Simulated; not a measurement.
**Collinear magnetic orders of hypothetical GdAl3Ag**

A self-consistent run ends on one state, which hangs on the start. Several orders of hypothetical GdAl3Ag are therefore started and their energies compared.

Main program and level: unnamed code; PBE with U = 7.8 eV on Gd f; plane-wave spin-polarised DFT, collinear, default PAW files, relaxation of atoms and cell.

## Step 1: Set-up

It takes space group I4mm (No. 107, tetragonal). The conventional cell has a = 4.291 Å, b = 4.291 Å, c = 10.841 Å, α = 90.00°, β = 90.00°, γ = 90.00°. Nearest to Gd lie 12 Al at 3.19 to 3.56 Å and 4 Ag at 3.38 Å. Nearest to Al lie 1 Ag at 2.47 Å and 4 Al at 2.68 Å and 4 Gd at 3.19 Å. Nearest to Al lie 2 Ag at 2.53 Å and 6 Al at 2.68 to 3.03 Å and 4 Gd at 3.36 to 3.56 Å. Nearest to Ag lie 5 Al at 2.47 to 2.53 Å and 4 Gd at 3.38 Å. invented: CeAl3Au (I4mm) with Gd for Ce, Ag for Au. Farther neighbours are not listed.

## Step 2: A first, coarse relaxation

Cell and atoms are relaxed together, until forces and stress fall under their thresholds.

File input.yaml:

```yaml
crystal:
  lattice:
    - [-2.14555, 2.14555, 5.42057]
    - [2.14555, -2.14555, 5.42057]
    - [2.14555, 2.14555, -5.42057]
  atoms:
    - { symbol: Gd, position: [0.99125954, 0.99125954, 0.0], spin: 7.0 }
    - { symbol: Al, position: [0.4014362, 0.4014362, 0.0] }
    - { symbol: Al, position: [0.25298716, 0.75298716, 0.5] }
    - { symbol: Al, position: [0.75298716, 0.25298716, 0.5] }
    - { symbol: Ag, position: [0.62932994, 0.62932994, 0.0] }
magnetization:
  spin_polarized: true
kpoints:
  mp_grid: { grid: [8, 8, 8] }
hamiltonian:
  xc: pbe
  hubbard: { sites: [{ species: Gd, l: f, u_eff: 7.8 }] }
scf:
  occupations: { method: fermi_dirac, width: 0.05 }
  lower_state_search: "off"
relax:
  adjacent_minimum: "off"
  f_tol: 0.05
  max_steps: 40
  cell: { stress_tol: 0.5 }
```

On the command line:

```console
> dft run input.yaml --threads 2 --pin off --max-ram 5120MiB --backend cpu --events-out ev --progress --plain --runs-dir out
```

Numbers of over 12 decimals in the logs are rounded to 6 here.

What it wrote:

```text
basis.fft_grid_basis auto: the FFT boxes are laid along the combinations [[1, 0, 1], [0, 1, 1], [0, 0, 1]] of the cell's own vectors, 4.291, 4.291 and 6.212 Å long. The dense box has 30×30×45 points. Along the cell's own vectors, as sized, it would have 45×45×45, 2.25 times as many. Of the 8 symmetry operations that the crystal satisfies within crystal.symmetry.tolerance (time reversal apart; of a slab, those that ke [...]
Gd: projections on atomic orbitals take those of the free atom [Kr 4d10] 4f7 5s2 5p6 5d1 6s2, of charge +0.00 (hamiltonian.pseudopotentials.projection_atoms); the dataset's partial waves leave at most 2.5e-4 of an orbital's norm unspanned inside its sphere
Al: projections on atomic orbitals take those of the free atom [Ne] 3s2 3p1, of charge +0.00 (hamiltonian.pseudopotentials.projection_atoms); the dataset's partial waves leave at most 3.3e-8 of an orbital's norm unspanned inside its sphere
Ag: projections on atomic orbitals take those of the free atom [Ar 3d10] 4s2 4p6 4d10 5s1, of charge +0.00 (hamiltonian.pseudopotentials.projection_atoms); the dataset's partial waves leave at most 1.2e-5 of an orbital's norm unspanned inside its sphere
Engine: dft, aarch64-unknown-linux-gnu
Pseudopotentials: kind: paw
Pseudopotential: Gd, paw, valence charge 18, recommended cutoff 420 eV (normal), Gd.paw
Pseudopotential: Al, paw, valence charge 3, recommended cutoff 420 eV (normal), Al.paw
Pseudopotential: Ag, paw, valence charge 19, recommended cutoff 420 eV (normal), Ag.paw
Functional definition: PBE
  parameter kappa = 0.804
  parameter beta = 0.066725
  exchange = pbe_x(kappa = kappa, mu = beta*pi^2/3)
  correlation = pbe_c(beta = beta)
Crystal: 5 atoms, lattice volume = 99.812 Å³
Basis set: ecut = 420 eV, 1947 PW (Γ), FFT grids on a1+a3, a2+a3, a3, exchange–correlation on 60×60×90 points (8 copies of the dense FFT grid, shifted against one another)
Bands: 32, of which v1, the nominal top of the filled ones, is band 23 counted from 1 (22 counted from 0)
Symmetry: 8 space group operations
Space group: I4mm (ITA 107), of the structure as read, at distance tolerance 4.6e-5 Å
Magnetic group: BNS 107.227 (UNI 887), of the structure as read, at distance tolerance 4.6e-5 Å
k-points: 59 of 512 (time reversal used)
Non-local potential: Gd, projectors of the file, l = 0: 3, l = 1: 2, l = 2: 2, l = 3: 3
Non-local potential: Al, projectors of the file, l = 0: 2, l = 1: 2, l = 2: 1
Non-local potential: Ag, projectors of the file, l = 0: 3, l = 1: 2, l = 2: 2, l = 3: 1
PAW form: soft (Blöchl's): semilocal exchange-correlation on the pseudo side does not see the compensation charge
PAW one-centre angular grid: Gd, 590 points (default); XC on 64 Gauss nodes
PAW one-centre angular grid: Al, 110 points (default); XC on 64 Gauss nodes
PAW one-centre angular grid: Ag, 590 points (default); XC on 64 Gauss nodes
Initial density: superposition of atomic densities (chi_scale 0.1, normalization cell, long waves kept (reshape's long-wave potential 0.00 eV rms))
Starting moments: Σ|m| = 7 μB on 1 of 5 sites
Initial wavefunctions: pseudopotential atomic-orbital guess
Functional: x = pbe(κ = 0.804, μ = 0.219515), c = pbe(β = 0.066725)
SCF iter   1: F=—  HF=-18537.612240 eV  |F-HF|=—  |Δ(HF+E_count)|=         —  Δρ=1.81e-1 (↑1.52e-1 ↓1.81e-1)  dr2=2.19e1  dr2_m=2.20e1  M=7.419 μB ∫|m|=7.781 μB  β_m=1.00  ethr=3.10e-3  ⟨swp⟩=6.7  Hψ=16090  notcnv=0
preconditioner: auto → Kerker (q_TF=auto, 2.398 Å⁻¹)  [metal: Δε(μ)=0.038 eV  Ē_g=8.497 eV  σ=0.050 eV  W_gap=0.19  n_scr=32 (ndim 8)  ℏωp=21.4 eV  f_vac=0.000  D(μ)=1.76/eV (n_scr^D=10)]
spin=Collinear: Kerker preconditioning applied to the charge; magnetization (m = ρ↑ − ρ↓) channel mixes plain (no charge-response kernel on spin).
[...]
SCF 1 converged in 12 iterations: F = -18537.002318 eV  dr2 = 4.71e-8
[...]
relax step   1: F+E_penalty+E_count = -18537.00231783 eV  Δ(F+E_penalty+E_count) = +0.000e0 eV  max|allowed force component| = 3.677e-1 eV/Å  Δτ_max = 0.0000 Å  P = +0.966 GPa  Ω = 99.812 Å³  (12 SCF iters, dr2 threshold 1.00e-7 eV, accepted)
[...]
relax step   2: F+E_penalty+E_count = -18537.03521239 eV  Δ(F+E_penalty+E_count) = -3.289e-2 eV  max|allowed force component| = 2.002e-1 eV/Å  Δτ_max = 0.0320 Å  P = +0.306 GPa  Ω = 100.417 Å³  energy of the carried Pulay correction = -2.010e-4 eV  (7 SCF iters, dr2 threshold 5.00e-7 eV, accepted)
[...]
relax step   4: F+E_penalty+E_count = -18537.04883727 eV  Δ(F+E_penalty+E_count) = -5.221e-4 eV  max|allowed force component| = 4.882e-2 eV/Å  Δτ_max = 0.0071 Å  P = -0.399 GPa  Ω = 101.086 Å³  energy of the carried Pulay correction = -4.220e-4 eV  (6 SCF iters, dr2 threshold 5.00e-7 eV, accepted)
[...]
relax step   5: F+E_penalty+E_count = -18537.04984420 eV  Δ(F+E_penalty+E_count) = -1.007e-3 eV  max|allowed force component| = 4.944e-2 eV/Å  Δτ_max = 0.0000 Å  P = -0.386 GPa  Ω = 101.086 Å³  stress off target by 4.09e-1 GPa  SCF on the basis re-selected at this cell (its energy is not comparable with the rows above)  (5 SCF iters)
basis re-selected at this cell: Δ(F+E_penalty+E_count) = -1.007e-3 eV, ΔP = +0.013 GPa vs the last step (what re-selecting the basis moved, of the pressure what is left beyond the Pulay correction that the steps carried, after the strain that the cell walked since its last selection, with what the two solves' SCF thresholds leave and, on support functions, any second-order correction that the steps lacked; it is no m [...]
SCF converged after 5 iterations
Magnetization: 7.1408 μB (26.5704 up, 19.4296 down)
Absolute magnetization: 7.3716 μB (∫|ρ↑−ρ↓|, with the PAW one-centre terms)
Spin contamination: 0.0277 ħ² per cell (⟨S²⟩ above its minimum at these occupations)
Per-site moments (μB) at R_I (Å): [(7.122398, 1.305071), (-0.017068, 1.031560), (-0.019189, 1.073129), (-0.019189, 1.073129), (-0.00675701, 1.031560)]
Free energy (F): -18537.049844 eV
Harris-Foulkes:  -18537.049844 eV  (|F-HF|=2.87e-10)
Internal energy: -18537.040802 eV  (E = F + TS)
E sigma→0 (E₀):  -18537.045323 eV
Entropy (-TS):   -0.009043 eV (-1.809 meV/atom)
Fermi energy:    10.776796 eV
--- Per-component energies (eV) ---
  E_band       = -417.996730
  E_kinetic    = 997.699263
  E_local      = -6077.440956  (includes V_loc(G=0)·N_el)
  E_nonlocal   = 392.278532
  E_hartree    = 2696.057532
  E_xc         = -538.823120
  E_vxc        = -576.684614  (∫ρ·V_xc dr)
  E_hubbard    = 0.052900  (on-site DFT+U / exact-exchange correction)
  E_vhub       = -27.225290  (the Hubbard potential's part of the band-sum identity)
  E_paw        = -11748.497344  (= ΣΔE_a)
  E_vpaw       = -518.739154  (= ΣTr[D̂ρ^β])
  E_aug_tail   = 0.000303  (compensation charges beyond the density's cutoff)
  E_ewald      = -4258.367911
  E_smearing   = -0.009043  (= −TS)
  E_closure    = 0.000000  (closes the sum)
  Σ components = -18537.049844   (vs F -18537.049844, Δ=0.00e0)
--- Forces (eV/Å), atoms counted from 1 ---
  atom   1  Gd    -0.00000000    -0.00000000    -0.01092100
  atom   2  Al    -0.00000000     0.00000000     0.04943614
  atom   3  Al    -0.00000000     0.00000000    -0.01696619
  atom   4  Al     0.00000000    -0.00000000    -0.01696619
  atom   5  Ag     0.00000000    -0.00000000    -0.00457902
  max |Σ_I F_I| component: 3.74e-6 eV/Å
--- Stress (GPa, compression-positive) ---
       -0.408964       0.000000       0.000000
        0.000000      -0.408964      -0.000000
        0.000000      -0.000000      -0.340927
  P = ⅓ Tr σ = -0.3863 GPa (-3.863 kbar)
Occupation matrices written to <dir>
--- Relaxed structure (4 steps of the walk, 4 accepted, 1 SCFs on fresh bases) ---
  F+E_penalty+E_count = -18537.04984420 eV   max|allowed force component| = 4.944e-2 eV/Å   (the final SCF, on the basis selected at the relaxed cell)
  cell:  # Å, volume = 101.0855 Å³
    - [-2.113871, 2.113871, 5.655509]
    - [2.113871, -2.113871, 5.655509]
    - [2.113871, 2.113871, -5.655509]
  atoms:
    - { symbol: Gd, position: [0.992576, 0.992576, 0] }
    - { symbol: Al, position: [0.401006, 0.401006, 0] }
    - { symbol: Al, position: [0.256161, 0.756161, 0.5] }
    - { symbol: Al, position: [0.756161, 0.256161, 0.5] }
    - { symbol: Ag, position: [0.622096, 0.622096, 0] }
```

Elapsed: 88 s, on 2 threads of Arm Neoverse V2, shared host; peak memory 0.68 GiB; 2.8 min of CPU time.

Relaxation path:

```
step  energy less that of the first step (eV)  largest force component (eV/Å)  pressure (GPa)  volume (Å³)
   1                                   0.0000                          0.3677            0.97        99.81
   2                                  -0.0329                          0.2002            0.31       100.42
   3                                  -0.0460                          0.0390            0.60        99.85
   4                                  -0.0465                          0.0488           -0.40       101.09
  5*                                  -0.0475                          0.0494           -0.39       101.09
```

Relaxation steps marked * repeat the geometry before them on a plane-wave basis chosen anew for their cell, so energy and pressure can jump there.

The run keeps the 8 symmetry operations that it works with, so distortions that break them were not tested.

| conventional cell, symmetrised | before | after | change |
| --- | --- | --- | --- |
| a (Å) | 4.291 | 4.228 | -1.5 % |
| b (Å) | 4.291 | 4.228 | -1.5 % |
| c (Å) | 10.841 | 11.311 | +4.3 % |
| volume (Å³/atom) | 19.96 | 20.22 | +1.3 % |

The atoms that moved most (Å, as changes of fractional coordinates times the final cell):

| atom | dx | dy | dz | length |
| --- | --- | --- | --- | --- |
| Ag5 | 0.000 | 0.000 | -0.082 | 0.082 |
| Al4 | 0.000 | 0.000 | 0.036 | 0.036 |
| Al3 | 0.000 | 0.000 | 0.036 | 0.036 |
| Gd1 | 0.000 | 0.000 | 0.015 | 0.015 |

Final coordinates:

```xyz
5
Lattice="-2.1139 2.1139 5.6555 2.1139 -2.1139 5.6555 2.1139 2.1139 -5.6555" Properties=species:S:1:pos:R:3 pbc="T T T"
Gd    0.0000    0.0000   11.2270
Al    0.0000    0.0000    4.5358
Al    2.1139    0.0000    2.8974
Al    0.0000    2.1139    2.8974
Ag    0.0000    0.0000    7.0365
```

The relaxation ends with a largest force component of 0.049 eV/Å and a pressure of -0.39 GPa.

## Step 3: Relaxation

This relaxation starts from the cell in which the run before ended, with a plane-wave basis chosen for that cell.

input.yaml, the sections that differ from step 2:

```yaml
crystal:
  lattice:
    - [-2.11387149, 2.11387149, 5.65550922]
    - [2.11387149, -2.11387149, 5.65550922]
    - [2.11387149, 2.11387149, -5.65550922]
  atoms:
    - { symbol: Gd, position: [0.99257638, 0.99257638, 0.0], spin: 7.0 }
    - { symbol: Al, position: [0.40100631, 0.40100631, 0.0] }
    - { symbol: Al, position: [0.25616052, 0.75616052, 0.5] }
    - { symbol: Al, position: [0.75616052, 0.25616052, 0.5] }
    - { symbol: Ag, position: [0.62209627, 0.62209627, 0.0] }
kpoints:
  mp_grid: { grid: [12, 12, 12] }
relax:
  adjacent_minimum: "off"
  f_tol: 0.01
  max_steps: 60
  cell: {}
# magnetization, hamiltonian, scf: as in step 2
```

What it wrote:

```text
[...]
Crystal: 5 atoms, lattice volume = 101.086 Å³
Basis set: ecut = 420 eV, 1967 PW (Γ), FFT grids on a1+a3, a2+a3, a3, exchange–correlation on 60×60×90 points (8 copies of the dense FFT grid, shifted against one another)
Bands: 32, of which v1, the nominal top of the filled ones, is band 23 counted from 1 (22 counted from 0)
Symmetry: 8 space group operations
[...]
k-points: 163 of 1728 (time reversal used)
[...]
Starting moments: Σ|m| = 7 μB on 1 of 5 sites
[...]
SCF iter   1: F=—  HF=-18537.592564 eV  |F-HF|=—  |Δ(HF+E_count)|=         —  Δρ=1.79e-1 (↑1.51e-1 ↓1.79e-1)  dr2=2.20e1  dr2_m=2.21e1  M=7.430 μB ∫|m|=7.797 μB  β_m=1.00  ethr=3.10e-3  ⟨swp⟩=6.8  Hψ=44480  notcnv=0
[...]
SCF iter  12: F=-18537.048510 eV  HF=-18537.048510 eV  |F-HF|=3.61e-8  |Δ(HF+E_count)|=   2.04e-7  Δρ=3.76e-6 (↑3.45e-6 ↓3.76e-6)  dr2=5.94e-8  dr2_m=1.17e-9  M=7.134 μB ∫|m|=7.372 μB  ethr=2.17e-10  ⟨swp⟩=3.2  Hψ=43158  notcnv=0
SCF 1 converged in 12 iterations: F = -18537.048510 eV  dr2 = 5.94e-8
[...]
relax step   1: F+E_penalty+E_count = -18537.04850990 eV  Δ(F+E_penalty+E_count) = +0.000e0 eV  max|allowed force component| = 5.226e-2 eV/Å  Δτ_max = 0.0000 Å  P = -0.374 GPa  Ω = 101.086 Å³  (12 SCF iters, dr2 threshold 1.00e-7 eV, accepted)
[...]
relax step   2: F+E_penalty+E_count = -18537.04946303 eV  Δ(F+E_penalty+E_count) = -9.531e-4 eV  max|allowed force component| = 4.695e-3 eV/Å  Δτ_max = 0.0064 Å  P = +0.145 GPa  Ω = 100.441 Å³  energy of the carried Pulay correction = +2.136e-4 eV  (6 SCF iters, dr2 threshold 4.29e-7 eV, accepted)
[...]
relax step   4: F+E_penalty+E_count = -18537.04934852 eV  Δ(F+E_penalty+E_count) = +1.474e-4 eV  max|allowed force component| = 3.461e-3 eV/Å  Δτ_max = 0.0000 Å  P = +0.004 GPa  Ω = 100.615 Å³  stress off target by 3.92e-3 GPa  SCF on the basis re-selected at this cell (its energy is not comparable with the rows above)  (6 SCF iters)
basis re-selected at this cell: Δ(F+E_penalty+E_count) = +1.474e-4 eV, ΔP = -0.001 GPa vs the last step (what re-selecting the basis moved, of the pressure what is left beyond the Pulay correction that the steps carried, after the strain that the cell walked since its last selection, with what the two solves' SCF thresholds leave and, on support functions, any second-order correction that the steps lacked; it is no m [...]
SCF converged after 6 iterations
Magnetization: 7.1290 μB (26.5645 up, 19.4355 down)
Absolute magnetization: 7.3725 μB (∫|ρ↑−ρ↓|, with the PAW one-centre terms)
[...]
Per-site moments (μB) at R_I (Å): [(7.119131, 1.300765), (-0.018117, 1.029442), (-0.019629, 1.071513), (-0.019629, 1.071513), (-0.00777329, 1.029442)]
Free energy (F): -18537.049349 eV
[...]
Internal energy: -18537.039613 eV  (E = F + TS)
E sigma→0 (E₀):  -18537.044481 eV
Entropy (-TS):   -0.009735 eV (-1.947 meV/atom)
Fermi energy:    10.833944 eV
[...]
--- Forces (eV/Å), atoms counted from 1 ---
  atom   1  Gd    -0.00000000     0.00000000    -0.00186005
  atom   2  Al    -0.00000000    -0.00000000     0.00346064
  atom   3  Al    -0.00000000     0.00000000    -0.00026692
  atom   4  Al     0.00000000    -0.00000000    -0.00026692
  atom   5  Ag     0.00000000     0.00000000    -0.00106684
  max |Σ_I F_I| component: 9.09e-8 eV/Å
--- Stress (GPa, compression-positive) ---
        0.003923      -0.000000       0.000000
       -0.000000       0.003923      -0.000000
        0.000000       0.000000       0.003906
  P = ⅓ Tr σ = 0.0039 GPa (0.039 kbar)
Occupation matrices written to <dir>
--- Relaxed structure (3 steps of the walk, 3 accepted, 1 SCFs on fresh bases) ---
[...]
cell:  # Å, volume = 100.6148 Å³
    - [-2.108568, 2.108568, 5.657525]
    - [2.108568, -2.108568, 5.657525]
    - [2.108568, 2.108568, -5.657525]
  atoms:
    - { symbol: Gd, position: [0.992140, 0.992140, -5.986825099637995e-19] }
    - { symbol: Al, position: [0.401509, 0.401509, 1.1104690349191448e-19] }
    - { symbol: Al, position: [0.256142, 0.756142, 0.5] }
    - { symbol: Al, position: [0.756142, 0.256142, 0.5] }
    - { symbol: Ag, position: [0.622067, 0.622067, -2.4838939954193245e-19] }
```

Wall time 3.2 min (2 threads); peak memory 1.2 GiB; 6.2 min of CPU time.

Relaxation path:

```csv
step,energy less that of the first step (eV),largest force component (eV/Å),pressure (GPa),volume (Å³)
1,0.0000,0.0523,-0.37,101.09
2,-0.0010,0.0047,0.15,100.44
3,-0.0010,0.0035,0.01,100.61
4*,-0.0008,0.0035,0.00,100.61
```

Relaxation steps marked * repeat the geometry before them on a plane-wave basis chosen anew for their cell, so energy and pressure can jump there.

Forces are held to the 8 operations that the run works with; a distortion that breaks them can't arise in this run.

| conventional cell, symmetrised | before | after | change |
| --- | --- | --- | --- |
| a (Å) | 4.228 | 4.217 | -0.3 % |
| b (Å) | 4.228 | 4.217 | -0.3 % |
| c (Å) | 11.311 | 11.315 | +0.0 % |
| volume (Å³/atom) | 20.22 | 20.12 | -0.5 % |

The relaxed structure:

```xyz
5
Lattice="-2.1086 2.1086 5.6575 2.1086 -2.1086 5.6575 2.1086 2.1086 -5.6575" Properties=species:S:1:pos:R:3 pbc="T T T"
Gd    0.0000    0.0000   11.2261
Al    0.0000    0.0000    4.5431
Al    2.1086    0.0000    2.8983
Al    0.0000    2.1086    2.8983
Ag    0.0000    0.0000    7.0387
```

## Step 4: Order 1, typed as ferro +

The first start has every moment pointing the same way.

File input.yaml:

```yaml
crystal:
  lattice:
    - [-2.10856835, 2.10856835, 5.65752496]
    - [2.10856835, -2.10856835, 5.65752496]
    - [2.10856835, 2.10856835, -5.65752496]
  atoms:
    - { symbol: Gd, position: [0.99213953, 0.99213953, 0.0], spin: 7.0 }
    - { symbol: Al, position: [0.40150925, 0.40150925, 0.0] }
    - { symbol: Al, position: [0.25614228, 0.75614228, 0.5] }
    - { symbol: Al, position: [0.75614228, 0.25614228, 0.5] }
    - { symbol: Ag, position: [0.62206666, 0.62206666, 0.0] }
magnetization:
  spin_polarized: true
kpoints:
  mp_grid: { grid: [12, 12, 12] }
hamiltonian:
  xc: pbe
  hubbard: { sites: [{ species: Gd, l: f, u_eff: 7.8 }] }
scf:
  occupations: { method: fermi_dirac, width: 0.05 }
checkpoint:
  write: ground.run
  compress: false
  write_wavefunctions: false
  write_every: 100000
```

What it wrote:

```text
[...]
Crystal: 5 atoms, lattice volume = 100.615 Å³
Basis set: ecut = 420 eV, 1967 PW (Γ), FFT grids on a1+a3, a2+a3, a3
Bands: 32, of which v1, the nominal top of the filled ones, is band 23 counted from 1 (22 counted from 0)
Symmetry: 8 space group operations
[...]
k-points: 163 of 1728 (time reversal used)
[...]
Starting moments: Σ|m| = 7 μB on 1 of 5 sites
[...]
SCF iter   1: F=—  HF=-18539.401542 eV  |F-HF|=—  |Δ(HF+E_count)|=         —  Δρ=6.69e-2 (↑6.06e-2 ↓6.69e-2)  dr2=2.26e1  dr2_m=3.45e-1  M=7.150 μB ∫|m|=7.297 μB  β_m=0.30  ethr=3.10e-3  ⟨swp⟩=6.8  Hψ=45516  notcnv=0
[...]
SCF iter  11: F=-18537.049424 eV  HF=-18537.049424 eV  |F-HF|=2.20e-9  |Δ(HF+E_count)|=   5.65e-9  Δρ=8.98e-7 (↑8.98e-7 ↓8.58e-7)  dr2=2.93e-9  dr2_m=1.03e-11  M=7.129 μB ∫|m|=7.370 μB  ethr=3.63e-11  ⟨swp⟩=1.6  Hψ=29362  notcnv=0
SCF 1 converged in 11 iterations: F = -18537.049424 eV  dr2 = 2.93e-9
[...]
SCF converged after 11 iterations
Magnetization: 7.1290 μB (26.5645 up, 19.4355 down)
Absolute magnetization: 7.3725 μB (∫|ρ↑−ρ↓|, with the PAW one-centre terms)
[...]
Per-site moments (μB) at R_I (Å): [(7.119130, 1.300765), (-0.018116, 1.029442), (-0.019629, 1.071513), (-0.019629, 1.071513), (-0.00777359, 1.029442)]
Free energy (F): -18537.049424 eV
[...]
Internal energy: -18537.039689 eV  (E = F + TS)
E sigma→0 (E₀):  -18537.044556 eV
Entropy (-TS):   -0.009735 eV (-1.947 meV/atom)
Fermi energy:    10.833945 eV
[...]
Occupation matrices written to <dir>
```

The job ended after 60 s (2 threads; peak memory 1.1 GiB).

Site moment by atom:

| atom | site moment (μB) |
| --- | --- |
| Gd1 | 7.12 |
| Al2 | -0.02 |
| Al3 | -0.02 |
| Al4 | -0.02 |
| Ag5 | -0.01 |

The run ends ferromagnetic, with moments up to 7.12 μB.

(Continued in part 2 of 2.)

[Logs and program files are shortened in this print: banners, set-up blocks, solver, clock and traceback lines can be left out without a mark of their own.]

[Logs are printed without paths, hosts, clocks, repeated set-up lines and the standing remarks that a program may print on its own settings, such as how far it seeks lower states.]

[Hosts, paths, dates, database ids (printed as entryN), source tags and the programs' standing remarks are cut or masked in the printed files.]

[Where a cell is said to come from a database of computed structures, the database is the Materials Project.]
